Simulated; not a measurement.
# The self-interstitial Be_i (9-fold void) in Be3N2 (P6_3/mmc) at charge −1, part 2 of 2

Wanted: the geometry of Be_i (9-fold void) at charge −1 in Be3N2 (P6_3/mmc), and the states that it brings. We take a cell of 120 host atoms with 1 Be put in.

Plane-wave PAW DFT, PBEsol; relaxation and single points of a defect supercell at fixed charge in a uniform background.

So far: The structure; Geometry, PBEsol.

### Step 2. Geometry, PBEsol (continued)

Level of this step: plane-wave PAW DFT, PBEsol; relaxation of all atoms of a defect supercell at fixed charge in a uniform background.

Step by step:

```csv
step,energy less that of the first step (eV),largest force component (eV/Å)
1,0.0000,4.8626
2,-3.3025,3.7467
3,-5.4449,1.4156
4,-6.4403,0.5155
5,-6.6734,0.9369
6,-6.7708,0.7698
7,-6.9679,0.4174
8,-6.9771,0.2727
9,-6.9182,0.2766
10,-6.9985,0.0601
11,-6.9989,0.1230
12,-7.0027,0.0333
13,-7.0030,0.0149
```

Relaxation step 9 was tried and not accepted.

The atoms that moved most (Å, from the sites as typed, ahead of the random displacement, the mean shift of all atoms taken out):

```csv
atom,dx,dy,dz,length
Be121,0.000,-0.010,-0.596,0.596
Be107,0.136,0.059,-0.450,0.474
Be76,-0.136,0.059,-0.450,0.474
Be48,0.000,-0.162,-0.433,0.462
Be68,0.000,-0.387,-0.024,0.388
Be39,0.330,0.183,-0.020,0.378
Be97,-0.330,0.183,-0.021,0.378
Be78,0.000,-0.059,0.238,0.245
```

The largest force component ends at 0.0149 eV/Å, within the tolerance of 0.02 eV/Å. The energy fell by 7.00 eV, counted from the randomly displaced start.

Neighbours of Be121 at the end:

```
 atom  distance (Å)
  N89         1.627
  N60         1.630
 N118         1.630
 Be39         1.888
 Be97         1.888
 Be68         1.889
 Be48         1.911
 Be76         1.918
Be107         1.918
```

### Step 3. Single point

Defect states can disperse in a cell of this size, so the energy is taken again at a 2×2×2 shifted mesh, on the relaxed structure. This run also reports how far each state near the gap is spread, and the spin density at the nuclei.

The sampling is now a 2×2×2 shifted mesh.

qm1_M1.point/input.yaml

```yaml
crystal:
  checkpoint: "../qm1_M1.relax.run"
  host: checkpoint
total_charge: -1
basis:
  ecutwfc: 420
  xc_grid: 2
hamiltonian:
  xc: pbesol
kpoints:
  mp_grid: { grid: [2, 2, 2], shift: [0.5, 0.5, 0.5] }
magnetization:
  spin_polarized: true
  initial_magnetization: 1
  spin_locking: { lock_magnetization: hard }
scf:
  occupations: { method: fermi_dirac, width: 0.01 }
  max_iter: 80
output:
  forces: true
  eigenvalues: true
  charged_corrections:
    epsilon: [4.54, 4.54, 5.47]
    static_epsilon: [11.71, 11.71, 32.82]
    defect_position: [0.5, 0.833333, 0.835757]
  eigenstates: { localisation: true }
  populations: true
  efg: {}
checkpoint:
  read: "../qm1_M1.relax.run"
  write: "../qm1_M1.point.run"
  compress: false
  write_wavefunctions: false
  write_every: 100000
```

Run with:

```sh
> dft run input.yaml --threads 4 --pin off --max-ram 7536MiB --backend cpu --events-out ev --progress --plain --runs-dir out
```

Numbers of over 12 decimals in the logs are rounded to 6 here.

Log:

```text
[...]
crystal.checkpoint: the structure is that of <dir>, a `relax` run, at its step 13: its result, under pbesol at a charge of -1 e; 121 atoms read, 0 with a starting moment; crystal.structure_sha256 for this input is
[...]
Crystal: 121 atoms, lattice volume = 812.349 Å³
Basis set: ecut = 420 eV, 15933 PW (Γ), exchange–correlation on 144×144×144 points (8 copies of the dense FFT grid, shifted against one another)
Bands: 315, of which v1, the nominal top of the filled ones, is band 194 counted from 1 (193 counted from 0)
Symmetry: 1 space group operations
[...]
k-points: 4 of 8 (time reversal used)
[...]
Starting moments: Σ|m| = 1 μB on 121 of 121 sites; this step starts from the density that it was given
[...]
iter 1 solved again at ethr=4.55e-6 eV; its pass at ethr=3.10e-3 eV (dr2=1.76e-2 eV) is discarded
[...]
SCF iter   8: F=-24880.708800 eV  HF=-24880.708800 eV  |F-HF|=1.06e-9  |Δ(HF+E_count)|=   5.38e-9  Δρ=2.50e-7 (↑2.37e-7 ↓2.50e-7)  dr2=1.55e-9  dr2_m=5.98e-11  M=1.000 μB ∫|m|=1.077 μB  ethr=2.21e-12  ⟨swp⟩=2.0  Hψ=4100  notcnv=0
SCF 1 converged in 8 iterations: F = -24880.708800 eV  dr2 = 1.55e-9
[...]
SCF converged after 8 iterations
Stability checked in part: among states of this total moment the steps that led to this state did not find it unstable. No probe was made; neither looks for a lower state of another moment (fixed_total_moment; see scf.lower_state_search)
Magnetization: 1.0000 μB (194.0000 up, 193.0000 down)
Absolute magnetization: 1.0772 μB (∫|ρ↑−ρ↓|, with the PAW one-centre terms)
[...]
Per-site moments (μB) at R_I (Å): [(0.00119983, 0.687327), (0.00220171, 0.685063), (0.00123685, 0.695857), [... 118 left out ...]
Free energy (F): -24880.708800 eV
[...]
Internal energy: -24880.708800 eV  (E = F + TS)
E sigma→0 (E₀):  -24880.708800 eV
Entropy (-TS):   -0.000000 eV (-0.000 meV/atom)
Fermi energy:    11.998268 (↑ 12.074891, ↓ 10.930501) eV
[...]
--- Forces (eV/Å), atoms counted from 1 ---
  atom   1  Be    -0.00028210     0.02528166     0.06988449
  atom   2  Be     0.00627304    -0.02025078     0.00513068
  [... 36 atoms left out ...]
  atom  39  Be    -0.07620806    -0.02239505     0.05639414
  [... 8 atoms left out ...]
  atom  48  Be     0.00061026    -0.04949470    -0.09280198
  [... 11 atoms left out ...]
  atom  60  N      0.01442250     0.04165728     0.00810506
  [... 7 atoms left out ...]
  atom  68  Be     0.00004770     0.07039944    -0.02772387
  [... 7 atoms left out ...]
  atom  76  Be     0.05724246     0.10822919     0.07199194
  [... 12 atoms left out ...]
  atom  89  N     -0.00079085    -0.00702025     0.01343982
  [... 7 atoms left out ...]
  atom  97  Be     0.07569052    -0.02285079     0.05607627
  [... 9 atoms left out ...]
  atom 107  Be    -0.05706653     0.10765111     0.07223214
  [... 10 atoms left out ...]
  atom 118  N     -0.01483072     0.04106210     0.00820470
  [... 2 atoms left out ...]
  atom 121  Be     0.00236205     0.07591232    -0.04556166
  max |Σ_I F_I| component: 2.48e-5 eV/Å
--- PAW observables at the nuclei: V_zz in 10²¹ V/m², potentials from the cell's mean, atoms counted from 1 ---
  [... 76 lines on atoms farther from the defect left out ...]
  atom  39  Be V_zz =    -0.410292   η = 0.2017   by run symmetry: allowed
            electrostatic potential = -244.021009 V   contact ρ = 235.464553 e/Å³   contact ρ_s (e/Å³): all electrons -0.000310, valence +0.000891
  [... 16 lines on atoms farther from the defect left out ...]
  atom  48  Be V_zz =    -0.550802   η = 0.8831   by run symmetry: allowed
[...]
atom  60  N  V_zz =    +0.730415   η = 0.9373   by run symmetry: allowed
[...]
atom  68  Be V_zz =    -0.403022   η = 0.1905   by run symmetry: allowed
[...]
atom  76  Be V_zz =    -0.547940   η = 0.7987   by run symmetry: allowed
[...]
atom  89  N  V_zz =    +0.731150   η = 0.9894   by run symmetry: allowed
[...]
atom  97  Be V_zz =    -0.410027   η = 0.2010   by run symmetry: allowed
[...]
atom 107  Be V_zz =    -0.547782   η = 0.7994   by run symmetry: allowed
[...]
atom 118  N  V_zz =    +0.729060   η = 0.9421   by run symmetry: allowed
[...]
atom 121  Be V_zz =    -0.866645   η = 0.0148   by run symmetry: allowed
[...]
F Makov-Payne    = n/a  (the rows are of the electrons' constant alone; dft place-levels tells what screens the charge)
[...]
--- Band table (eV; the first three rows and the last of 8) ---
[...]
[... further k-points left out ...]
--- Löwdin populations: 121 sites ---
  site symbol       q [e]    m [muB]
     0     Be      0.5241     0.0012
     1     Be      0.5218     0.0010
  [... 36 atoms left out ...]
    38     Be      0.5861     0.0018
  [... 8 atoms left out ...]
    47     Be      0.5258     0.0016
  [... 11 atoms left out ...]
    59      N      6.8263    -0.0009
  [... 7 atoms left out ...]
    67     Be      0.5855     0.0022
  [... 7 atoms left out ...]
    75     Be      0.5259     0.0016
  [... 12 atoms left out ...]
    88      N      6.8239    -0.0005
  [... 7 atoms left out ...]
    96     Be      0.5862     0.0018
  [... 9 atoms left out ...]
   106     Be      0.5259     0.0016
  [... 10 atoms left out ...]
   117      N      6.8262    -0.0009
  [... 2 atoms left out ...]
   120     Be      0.7127     0.0001
  spilling = 0.054192 (of n_electrons = 387.000000)
```

The job ended after 4.6 min (4 threads of Arm Neoverse V1, shared host; peak memory 5.3 GiB).

In the SCF lines HF is the Harris–Foulkes energy and dr2 the Hartree energy of the density residual, in eV; the loop may stop once dr2 is under the threshold and the program's other checks hold. Hψ counts applications of the Hamiltonian.

Under PBEsol at a 2×2×2 shifted mesh the largest force component on this structure is 0.14 eV/Å, so it isn't at rest in these settings.

From eigenstates.tsv, first k-point; energies on the run's zero. The participation number counts the atoms that a state is spread over, of 121; bands count from 0.

| spin | band | energy (eV) | occupation | participation | largest share on | share |
| --- | --- | --- | --- | --- | --- | --- |
| down | 187 | 7.347 | 1.00 | 55.4 | N30 | 0.04 |
| down | 188 | 7.430 | 1.00 | 54.9 | N25 | 0.04 |
| down | 189 | 7.483 | 1.00 | 56.0 | N27 | 0.03 |
| down | 190 | 7.506 | 1.00 | 51.6 | N115 | 0.05 |
| down | 191 | 7.781 | 1.00 | 55.3 | N115 | 0.04 |
| down | 192 | 9.935 | 1.00 | 13.4 | Be121 | 0.17 |
| down | 193 | 12.305 | 0.00 | 97.8 | Be100 | 0.02 |
| down | 194 | 12.464 | 0.00 | 89.2 | Be108 | 0.02 |
| down | 195 | 12.633 | 0.00 | 83.5 | Be75 | 0.03 |
| down | 196 | 13.013 | 0.00 | 75.2 | Be100 | 0.04 |
| down | 197 | 13.017 | 0.00 | 93.0 | Be16 | 0.02 |
| up | 187 | 7.342 | 1.00 | 55.2 | N30 | 0.04 |
| up | 188 | 7.424 | 1.00 | 55.0 | N25 | 0.04 |
| up | 189 | 7.479 | 1.00 | 55.9 | N27 | 0.03 |
| up | 190 | 7.501 | 1.00 | 51.5 | N115 | 0.05 |
| up | 191 | 7.777 | 1.00 | 55.1 | N115 | 0.04 |
| up | 192 | 9.926 | 1.00 | 13.4 | Be121 | 0.17 |
| up | 193 | 12.236 | 0.00 | 96.5 | Be100 | 0.02 |
| up | 194 | 12.398 | 0.00 | 89.2 | Be108 | 0.02 |
| up | 195 | 12.612 | 0.00 | 83.7 | Be75 | 0.03 |
| up | 196 | 12.946 | 0.00 | 73.9 | Be100 | 0.04 |
| up | 197 | 12.958 | 0.00 | 90.4 | Be16 | 0.03 |

Valence electrons by atom (Löwdin), nearest atoms first, with the excess over far atoms of the same element, which can also hold differences between inequivalent host sites (the log counts sites from 0):

| atom | distance from the centre (Å) | electrons | excess |
| --- | --- | --- | --- |
| Be121 | 0.59 | 0.713 | 0.192 |
| Be68 | 1.50 | 0.585 | 0.065 |
| Be39 | 1.50 | 0.586 | 0.066 |
| Be97 | 1.50 | 0.586 | 0.066 |
| N89 | 1.83 | 6.824 | -0.002 |
| N60 | 1.84 | 6.826 | 0.001 |
| N118 | 1.84 | 6.826 | 0.001 |
| Be48 | 2.20 | 0.526 | 0.005 |

The atoms' spheres hold 0.23 of the 1 μB, none over 0.01 μB.

Isotropic hyperfine couplings from the contact spin densities (Fermi contact term with core polarisation, no dipolar part), the largest:

```csv
atom,isotope,distance from the centre (Å),contact spin density (e/Å³),A (MHz)
N54,14N,3.57,0.490,23.4
N113,14N,3.57,0.478,22.9
N82,14N,3.57,0.478,22.9
N23,14N,5.43,0.407,19.5
N52,14N,5.43,0.407,19.5
N114,14N,5.44,0.403,19.3
N24,14N,5.44,0.402,19.2
N22,14N,5.44,0.396,18.9
N83,14N,5.44,0.395,18.9
N21,14N,4.61,0.342,16.4
```

From the caveats of place-levels on the PBEsol run of this state at a 2×2×2 shifted mesh, each cut to its opening words:

- charge −1 (1 μB): it parts from the run at its places by a charge that spreads by about 4.1 Å along one vector (1.5 Å or more is wide), by its potential at epsilon [4.54, 4.54, [...]
- charge −1 (1 μB): a band-filling correction moves a carrier to the host's band edge, which changes its energy by -0.059 eV
- charge −1 (1 μB): its alignment with the host at atomic sites is doubtful: the mean over the far sites moves by -0.1211 eV from their farther parts to their nearer, more than [...]
- charge −1 (1 μB): the far atoms show a dipole or second moment of the defect's charge, for which the correction takes or leaves out 1.358 eV: further moments aren't read, and [...]
- charge −1 (1 μB): its displacements don't fall off away from the defect: farther atoms stand 0.019 Å off the host's places

### Step 4. What came out

| Quantity | Value |
| --- | --- |
| charge | −1 |
| total moment | 1.00 μB, locked in the input |
| energy gained in the first finished relaxation of this state as set up | 7.00 eV, from the start as set up |
| largest displacement from the places given at the start | 0.60 Å |
| neighbours of Be121 | N 1.63, N 1.63, N 1.63, Be 1.89, Be 1.89, Be 1.89, Be 1.91, Be 1.92, Be 1.92 Å |
| states at the filling edge | highest filled above lowest empty |

What this shows: At charge −1 the cell relaxes by 7.00 eV from its start (a figure that depends in part on that start) in its first finished relaxation; after the last one (PBEsol) atoms stand up to 0.60 Å from the places given at the start. place-levels (PBEsol) holds charge −1 at 1 μB, and puts (0/−1) at 3.25 eV (with band filling) (no change of the lowest state) above the valence top, with a gap of 3.25 eV. The energy fell by 7.003 eV from the randomly displaced start; against the sites as typed, Be121 ends farthest off, by 0.60 Å, once the mean shift is taken out. Against a neutral run at the same places, place-levels reads the difference in charge as wide (4.11 Å where it is widest against the cell, wide from 1.47 Å); the carrier so read can be that of either run. Under PBEsol at a 2×2×2 shifted mesh, the highest filled level lies above the lowest empty one, over k-points or spin channels, under a smearing of 0.01 eV. Under PBEsol at a 2×2×2 shifted mesh, the place-levels run that reads this state adds a band-filling term of -0.06 eV, which it does where it finds carriers beyond a band edge of the host. Under PBEsol the spin or a carrier reads as spread out; as far as it is, those hyperfine couplings shrink as the cell grows and aren't those of a centre alone. Limits: PBEsol makes the gap too small and tends to spread out bound carriers; force components of up to 0.14 eV/Å remain in a run at the final settings.

[Logs are printed without paths, hosts, clocks, repeated set-up lines and the standing remarks that a program may print on its own settings, such as how far it seeks lower states.]

[Hosts, paths, dates, database ids (printed as entryN), source tags and the programs' standing remarks are cut or masked in the printed files.]

[A defect's name tells the site on which it was built; relaxed atoms can leave that site.]

[For some hosts the program warned that the k-mesh of the response run may be too coarse for force constants and the static dielectric constant; such warnings are not shown here.]
